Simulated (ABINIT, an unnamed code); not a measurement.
# Excitons of MgF2 (Sellaite) on ever denser meshes, part 3 of 3

Aim: the absorption spectrum of MgF2 (Sellaite) with electron-hole interaction, and what each part of the kernel does.

ABINIT 10.8.3 and the unnamed code; PBEsol and many-body steps on it, plane waves. Known limits of the many-body steps: not at the basis limit; coarse k mesh; bindings not settled in the k mesh.

So far. Step 8 (Dielectric constant by perturbation theory): The field response gives a mean ε∞ of 2.04, which the model screening below takes as its input. Step 10 (Empty states on the mesh, 4×4×4 mesh, 42 bands): On this mesh the gap is 7.237 eV.

## 11. Denser, shifted k mesh (4×4×4)

This step: Bethe-Salpeter equation on PBEsol with a scissors shift, plane waves, norm-conserving pseudopotentials.

File run.abi:

```
acell 3*1.0 Angstrom
rprim 
  4.625000000000 0.000000000000 0.000000000000
  0.000000000000 4.625000000000 0.000000000000
  0.000000000000 0.000000000000 3.052000000000
ntypat 2
znucl 12 9
natom 6
typat 1 1 2 2 2 2
xred 
  0.000000000000 0.000000000000 0.000000000000
  0.500000000000 0.500000000000 0.500000000000
  0.303000000000 0.303000000000 0.000000000000
  0.197000000000 0.803000000000 0.500000000000
  0.697000000000 0.697000000000 0.000000000000
  0.803000000000 0.197000000000 0.500000000000
pp_dirpath "pseudos"
pseudos "Mg.upf, F.upf"
ecut 38
ngkpt 4 4 4
nshiftk 1
shiftk 0.11 0.21 0.31
kptopt 3
chksymbreak 0
istwfk *1
occopt 1
irdwfk 1
optdriver 99
bs_calctype 1
mbpt_sciss 4.554 eV
bs_loband 13
nband 28
bs_exchange_term 1
bs_coulomb_term 21
bs_coupling 0
bs_algorithm 2
bs_freq_mesh 0 18 0.1 eV
zcut 0.15 eV
ecuteps 3
ecutwfn 19
inclvkb 2
mdf_epsinf 2.04
irdden 1
bs_haydock_niter 300
bs_haydock_tol -0.02 0
indata_prefix "in"
outdata_prefix "out"
tmpdata_prefix "tmp"
```

Run with:

```sh
OMP_NUM_THREADS=1 mpirun -n 4 abinit run.abi > log
```

Numbers of over 12 decimals in the logs are rounded to 6 here.

What it wrote:

```text
.Version 10.8.3 of ABINIT. v10.8.2 released Aug 2026.

 Symmetries : space group P4_2/m n m (#136); Bravais tP (primitive tetrag.)
[... echo of the input left out ...]
== DATASET  1 ==================================================================
-   mpi_nproc: 4, omp_nthreads: 1 (-1 if OMP is not activated)

--- !DatasetInfo
iteration_state: {dtset: 1, }
dimensions: {natom: 6, nkpt: 64, mband: 28, nsppol: 1, nspinor: 1, nspden: 1, mpw: 1761, }
cutoff_energies: {ecut:  19.0, pawecutdg:  -1.0, }
[...]
0.1000   1.4768   0.0001   1.3442   0.0000   1.4475   0.0001
   0.2000   1.4769   0.0002   1.3442   0.0001   1.4476   0.0002
[...]
0.8000   1.4791   0.0009   1.3450   0.0003   1.4494   0.0007
   0.9000   1.4797   0.0010   1.3452   0.0004   1.4499   0.0008

== END DATASET(S) ==============================================================
================================================================================

 -outvars: echo values of variables after computation  --------
           etotal      0.0000000000E+00
            nband          28
             nkpt          64
          spgroup         136
 [... the other variables as echoed above ...]

 Calculation completed.
```

Numbers from this step:

| Quantity | Value |
| --- | --- |
| direct gap of the transition levels | 11.79 eV |
| transitions in the window | 3072 |
| Coulomb term of one mesh cell | 1.244 eV |

The ε₂ has structure finer than the step of the table below, so its rows give means over 0.5 eV, whole bins alone (the curve runs from 0 to 18 eV). Peaks (eV: height): BSE 10.40: 4.33, 10.80: 3.23; no electron-hole interaction 13.80: 0.808, 17.30: 1.32; Kohn-Sham, no shift 9.20: 0.818, 14.20: 1.47.

Mean over the three Cartesian directions of q; broadening 0.15 eV; transition window only. Limits: finite bands, cutoff and mesh; coarse k mesh; exciton not shown settled in the k mesh. The ε₂ by photon energy; means over each step:

```csv
photon energy (eV),BSE,no electron-hole interaction,"Kohn-Sham, no shift"
0.5,4.5e-4,1.9e-4,5.4e-4
1.0,9.1e-4,3.8e-4,0.00113
1.5,0.00138,5.9e-4,0.00172
2.0,0.00191,8.0e-4,0.00238
2.5,0.00245,0.00102,0.00311
3.0,0.00309,0.00125,0.00393
3.5,0.00379,0.00150,0.00493
4.0,0.00463,0.00177,0.00614
4.5,0.00561,0.00208,0.00771
5.0,0.00682,0.00241,0.00978
5.5,0.00836,0.00279,0.0127
6.0,0.0103,0.00323,0.0174
6.5,0.0129,0.00373,0.0261
7.0,0.0166,0.00432,0.0521
7.5,0.0220,0.00504,0.203
8.0,0.0307,0.00593,0.387
8.5,0.0460,0.00704,0.628
9.0,0.0781,0.00846,0.761
9.5,0.171,0.0104,0.698
10.0,0.839,0.0132,0.687
10.5,3.11,0.0175,0.892
11.0,1.81,0.0255,0.982
11.5,0.859,0.0474,0.963
12.0,0.847,0.187,1.13
12.5,0.685,0.353,1.21
13.0,0.909,0.608,1.27
13.5,0.767,0.756,1.25
14.0,0.733,0.716,1.34
14.5,0.660,0.672,1.35
15.0,0.683,0.865,1.06
15.5,0.698,0.994,1.03
16.0,0.702,0.950,0.802
16.5,0.723,1.12,0.537
17.0,0.705,1.19,0.338
17.5,0.667,1.28,0.197
```

## 12. Empty states on the mesh, 4×4×6 mesh, 42 bands

This step: DFT, PBEsol, plane waves, norm-conserving pseudopotentials.

run.abi, as its differences from that of step 11:

```diff
@@ -19,3 +19,3 @@
 ecut 38
-ngkpt 4 4 4
+ngkpt 4 4 6
 nshiftk 1
@@ -24,23 +24,10 @@
 chksymbreak 0
+iscf -2
+irdden 1
 istwfk *1
-occopt 1
-irdwfk 1
-optdriver 99
-bs_calctype 1
-mbpt_sciss 4.554 eV
-bs_loband 13
-nband 28
-bs_exchange_term 1
-bs_coulomb_term 21
-bs_coupling 0
-bs_algorithm 2
-bs_freq_mesh 0 18 0.1 eV
-zcut 0.15 eV
-ecuteps 3
-ecutwfn 19
-inclvkb 2
-mdf_epsinf 2.04
-irdden 1
-bs_haydock_niter 300
-bs_haydock_tol -0.02 0
+nband 42
+nbdbuf 4
+tolwfr 1e-09
+nstep 60
+prtvol 0
 indata_prefix "in"
```

What it wrote:

```text
.Version 10.8.3 of ABINIT. v10.8.2 released Aug 2026.

 Symmetries : space group P4_2/m n m (#136); Bravais tP (primitive tetrag.)
[... echo of the input left out ...]
== DATASET  1 ==================================================================
-   mpi_nproc: 4, omp_nthreads: 1 (-1 if OMP is not activated)

--- !DatasetInfo
iteration_state: {dtset: 1, }
dimensions: {natom: 6, nkpt: 96, mband: 42, nsppol: 1, nspinor: 1, nspden: 1, mpw: 4969, }
cutoff_energies: {ecut:  38.0, pawecutdg:  -1.0, }
[...]
0.26011    0.44380    0.44578    0.50169    0.52615    0.57484    0.58340    0.67297
   0.67426    0.71063    0.77490    0.79460    0.82185    0.82415    0.84778    0.85148
   0.90858    0.97808
 prteigrs : prtvol=0 or 1, do not print more k-points.

== END DATASET(S) ==============================================================
================================================================================

 -outvars: echo values of variables after computation  --------
            nband          42
             nkpt          96
          spgroup         136
 [... the other variables as echoed above ...]

 Calculation completed.
```

Numbers from this step:

* gap: 7.120 eV
* k of the valence top: 0.0275, 0.0525, 0.0517
* k of the conduction bottom: 0.0275, 0.0525, 0.0517
* least direct gap: 7.120 eV
* k points computed: 96
* lowest point of the top converged band, above the valence top: 20.29 eV

On this mesh the gap is 7.120 eV.

## 13. Denser, shifted k mesh (4×4×6)

This step: Bethe-Salpeter equation on PBEsol with a scissors shift, plane waves, norm-conserving pseudopotentials.

run.abi, as its differences from that of step 12:

```diff
@@ -24,10 +24,23 @@
 chksymbreak 0
-iscf -2
+istwfk *1
+occopt 1
+irdwfk 1
+optdriver 99
+bs_calctype 1
+mbpt_sciss 4.554 eV
+bs_loband 13
+nband 28
+bs_exchange_term 1
+bs_coulomb_term 21
+bs_coupling 0
+bs_algorithm 2
+bs_freq_mesh 0 18 0.1 eV
+zcut 0.15 eV
+ecuteps 3
+ecutwfn 19
+inclvkb 2
+mdf_epsinf 2.04
 irdden 1
-istwfk *1
-nband 42
-nbdbuf 4
-tolwfr 1e-09
-nstep 60
-prtvol 0
+bs_haydock_niter 300
+bs_haydock_tol -0.02 0
 indata_prefix "in"
```

What it wrote:

```text
.Version 10.8.3 of ABINIT. v10.8.2 released Aug 2026.

 Symmetries : space group P4_2/m n m (#136); Bravais tP (primitive tetrag.)
[... echo of the input left out ...]
== DATASET  1 ==================================================================
-   mpi_nproc: 4, omp_nthreads: 1 (-1 if OMP is not activated)

--- !DatasetInfo
iteration_state: {dtset: 1, }
dimensions: {natom: 6, nkpt: 96, mband: 28, nsppol: 1, nspinor: 1, nspden: 1, mpw: 1756, }
cutoff_energies: {ecut:  19.0, pawecutdg:  -1.0, }
[...]
0.1000   1.4772   0.0001   1.3444   0.0000   1.4489   0.0001
   0.2000   1.4773   0.0002   1.3444   0.0001   1.4490   0.0002
[...]
0.8000   1.4795   0.0009   1.3452   0.0003   1.4508   0.0007
   0.9000   1.4801   0.0010   1.3454   0.0004   1.4514   0.0008

== END DATASET(S) ==============================================================
================================================================================

 -outvars: echo values of variables after computation  --------
           etotal      0.0000000000E+00
            nband          28
             nkpt          96
          spgroup         136
 [... the other variables as echoed above ...]

 Calculation completed.
```

This step gave:

```yaml
direct_gap_of_the_transition_levels: 11.67 eV
transitions_in_the_window: 4608
coulomb_term_of_one_mesh_cell: 1.087 eV
```

## 14. Negative scissors

run.abi, as its differences from that of step 13:

```diff
@@ -19,6 +19,6 @@
 ecut 38
-ngkpt 4 4 6
+ngkpt 2 2 4
 nshiftk 1
-shiftk 0.11 0.21 0.31
-kptopt 3
+shiftk 0 0 0
+kptopt 1
 chksymbreak 0
@@ -29,18 +29,15 @@
 bs_calctype 1
-mbpt_sciss 4.554 eV
-bs_loband 13
-nband 28
+mbpt_sciss -3.0 eV
+bs_loband 15
+nband 26
 bs_exchange_term 1
-bs_coulomb_term 21
+bs_coulomb_term 11
 bs_coupling 0
-bs_algorithm 2
-bs_freq_mesh 0 18 0.1 eV
+bs_algorithm 1
+bs_freq_mesh 0 7 0.05 eV
 zcut 0.15 eV
-ecuteps 3
+ecuteps 3.6
 ecutwfn 19
 inclvkb 2
-mdf_epsinf 2.04
-irdden 1
-bs_haydock_niter 300
-bs_haydock_tol -0.02 0
+irdscr 1
 indata_prefix "in"
```

What it wrote:

```text
.Version 10.8.3 of ABINIT. v10.8.2 released Aug 2026.

 Symmetries : space group P4_2/m n m (#136); Bravais tP (primitive tetrag.)
[... echo of the input left out ...]
== DATASET  1 ==================================================================
-   mpi_nproc: 4, omp_nthreads: 1 (-1 if OMP is not activated)

--- !DatasetInfo
iteration_state: {dtset: 1, }
dimensions: {natom: 6, nkpt: 9, mband: 26, nsppol: 1, nspinor: 1, nspden: 1, mpw: 1756, }
cutoff_energies: {ecut:  19.0, pawecutdg:  -1.0, }
electrons: {nelect:   4.80000000E+01, charge:   0.00000000E+00, occopt:   1.00000000E+00, tsmear:   1.00000000E-02, }

 Exciton: Calculation of dielectric properties by solving the Bethe-Salpeter equation
 in frequency domain and reciprocal space on a transitions basis set.
 Based on a program developed by L. Reining, V. Olevano, F. Sottile,
 S. Albrecht, and G. Onida. Incorporated in ABINIT by M. Giantomassi.

.Using double precision arithmetic ; gwpc =  8

[... cell and pseudopotentials left out ...]
--------------------------------------------------------------------------------

 ==== K-mesh for the wavefunctions ====
 Number of points in the irreducible wedge :     9
[... list of points left out ...]
 Together with 16 symmetry operations and time-reversal symmetry
 yields    16 points in the full Brillouin Zone.

 ==== Q-mesh for the screening function ====
 Number of points in the irreducible wedge :     9
[... list of points left out ...]
 Together with 16 symmetry operations and time-reversal symmetry
 yields    16 points in the full Brillouin Zone.

 vcoul_init : cutoff-mode = AUXILIARY_FUNCTION
 q-points for optical limit:   1
     1)      0.000010    0.000020    0.000030
 setmesh: FFT mesh size selected  =    30x   30x   20
[...]
average of density, n =  0.108635
 r_s =    1.3001
 omega_plasma =   31.7937 [eV]

. Writing resonant excitonic Hamiltonian on file out_BSR; file size=   0.00 [Gb].
 Direct diagonalization of the resonant excitonic Hamiltonian, Matrix size= 320
. Using LAPACK sequential version.
 Excitonic eigenvalues in eV up to n=   32
   1.85073   2.18569   2.18825   2.63837   3.08343   3.08972   3.74334   3.82611
   3.88694   3.89559   3.90499   4.02057   4.11822   4.12406   4.24456   4.24787
   4.66623   4.75705   4.78295   4.78837   4.80861   4.83509   4.85862   4.86251
   4.88015   4.99283   5.01365   5.23704   5.35766   5.37661   5.38767   5.39269

 First excitonic eigenvalue=    1.85 [eV]
 Last  excitonic eigenvalue=   11.50 [eV]

 GW  direct gap       3.97  0.00 [eV]
 EXC direct gap       1.85  0.00 [eV]
 EXC binding energy   2.12  0.00 [eV]

 Excitonic eigenvalues up to the GW energy gap [eV]
  1 (  1.85  0.00)
  2 (  2.19  0.00)
  3 (  2.19  0.00)
[...]
10 (  3.90  0.00)
 11 (  3.90  0.00)

 Macroscopic dielectric function:
 omega [eV] <KS_RPA_nlf>  <GW_RPA_nlf>  <BSE>
   0.0000   1.3270   0.0000   1.4616   0.0000   1.9134   0.0000
   0.0500   1.3270   0.0000   1.4616   0.0002   1.9136   0.0016
   0.1000   1.3270   0.0001   1.4617   0.0003   1.9144   0.0032
[...]
0.4000   1.3275   0.0004   1.4632   0.0012   1.9306   0.0135
   0.4500   1.3276   0.0004   1.4637   0.0014   1.9353   0.0154

 Writing KS-RPA macroscopic dielectric function without local fields to file: out_RPA_NLF_MDF
 Writing GW-RPA macroscopic dielectric function without local fields to file: out_GW_NLF_MDF
 Writing EXC Macroscopic dielectric function to file: out_EXC_MDF

== END DATASET(S) ==============================================================
================================================================================

 -outvars: echo values of variables after computation  --------
           etotal      0.0000000000E+00
            nband          26
             nkpt           9
          spgroup         136
 [... the other variables as echoed above ...]

 Calculation completed.
```

The run ended normally, though the input holds a fault or crude settings.

The fault put into this input: negative scissors.

## 15. The runs together

```
                           run   mesh  transitions  broadening (eV)  direct gap (eV)  lowest state (eV)  binding (eV)  mesh cell's term (eV)  tallest peak (eV)  height
                      excitons  2×2×4          768             0.15           11.524              9.360         2.164                  2.081               9.70    3.18
    triplet (no exchange term)  2×2×4          352             0.15           11.524              9.366         2.158                  2.081                  -       -
           beyond Tamm-Dancoff  2×2×4          352             0.15           11.524              9.400         2.124                  2.081               9.70    2.42
               model screening  2×2×4          768             0.15           11.524                  -             -                  1.974               9.80    2.91
denser, shifted k mesh (4×4×4)  4×4×4         3072             0.15           11.790                  -             -                  1.244              10.40    4.33
denser, shifted k mesh (4×4×6)  4×4×6         4608             0.15           11.674                  -             -                  1.087              10.40    3.98
```

## 16. Outcome

| Item | Value |
| --- | --- |
| excitons | lowest state 9.360 eV (not settled in the k mesh) |
| triplet (no exchange term) | lowest state 9.366 eV (not settled in the k mesh) |
| beyond Tamm-Dancoff | lowest state 9.400 eV (not settled in the k mesh) |
| model screening | tallest peak 9.8 eV |
| denser, shifted k mesh (4×4×4) | tallest peak 10.4 eV |
| denser, shifted k mesh (4×4×6) | tallest peak 10.4 eV |

What this shows: On the 2×2×4 mesh the lowest exciton lies at 9.360 eV, 2.164 eV below the direct gap; one cell of the mesh carries a screened Coulomb term of 2.08 eV by a cubic estimate, rough for this lattice, so this binding is not shown settled. That state is dark or weak; the first strong one lies at 9.689 eV. Bindings below are those of the lowest state. Triplet (no exchange term), against «excitons (2×2×4)»: the lowest state stays within 0.01 eV (keys changed: bs_loband, nband, bs_exchange_term and bs_freq_mesh). Triplets are dark. Beyond Tamm-Dancoff, against «excitons (2×2×4)»: the lowest state moves by +0.040 eV (keys changed: bs_loband, nband, bs_coupling and bs_freq_mesh). Model screening, against «excitons (2×2×4)»: the tallest peak goes from 9.70 eV to 9.80 eV (keys changed: bs_coulomb_term, bs_algorithm, irdscr, mdf_epsinf, irdden, bs_haydock_niter and bs_haydock_tol). Denser, shifted k mesh (4×4×4), against «model screening (2×2×4)»: the tallest peak goes from 9.80 eV to 10.40 eV (keys changed: ngkpt, shiftk, kptopt and ecuteps). Denser, shifted k mesh (4×4×6), against «denser, shifted k mesh (4×4×4)»: the tallest peak stays (keys changed: ngkpt). For «beyond Tamm-Dancoff» the program prints the energy to 0.01 eV alone, so further digits and smaller shifts mean nothing. A rigid shift treats all transitions alike. In the G0W0 table the openings from the upper filled bands to the empty bands at the same k run from +4.54 to +4.99 eV (median +4.98), where the shift is +4.55 eV, so peaks stand off by such differences. Lines within a few meV of each other can be one level split by numerical noise, or distinct levels. Screening is static and electronic alone, and only transitions inside the band window count. The 2×2×4 mesh is coarse for this cell, which bears on the long-range parts of exchange and screening.

[Paths, hosts, dates, memory and timing lines, banners, echoed tables and standing remarks are left out of the program output.]

[Logs are printed without paths, hosts, clocks, repeated set-up lines and the standing remarks that a program may print on its own settings, such as how far it seeks lower states.]

[Runs of the session that timed out or met a known fault of the program may be left out.]

[Hosts, paths, dates, database ids (printed as entryN), source tags and the programs' standing remarks are cut or masked in the printed files.]

[G0W0 gaps are taken among the corrected bands and points alone; a level outside them can change the order at an edge.]

[Where the unnamed code stands beside ABINIT at settings called matched, ABINIT's density can come from a denser mesh and the files from another edition; pairs whose starting gaps differed by over 0.03 eV were left out, so agreement reads better than it is.]
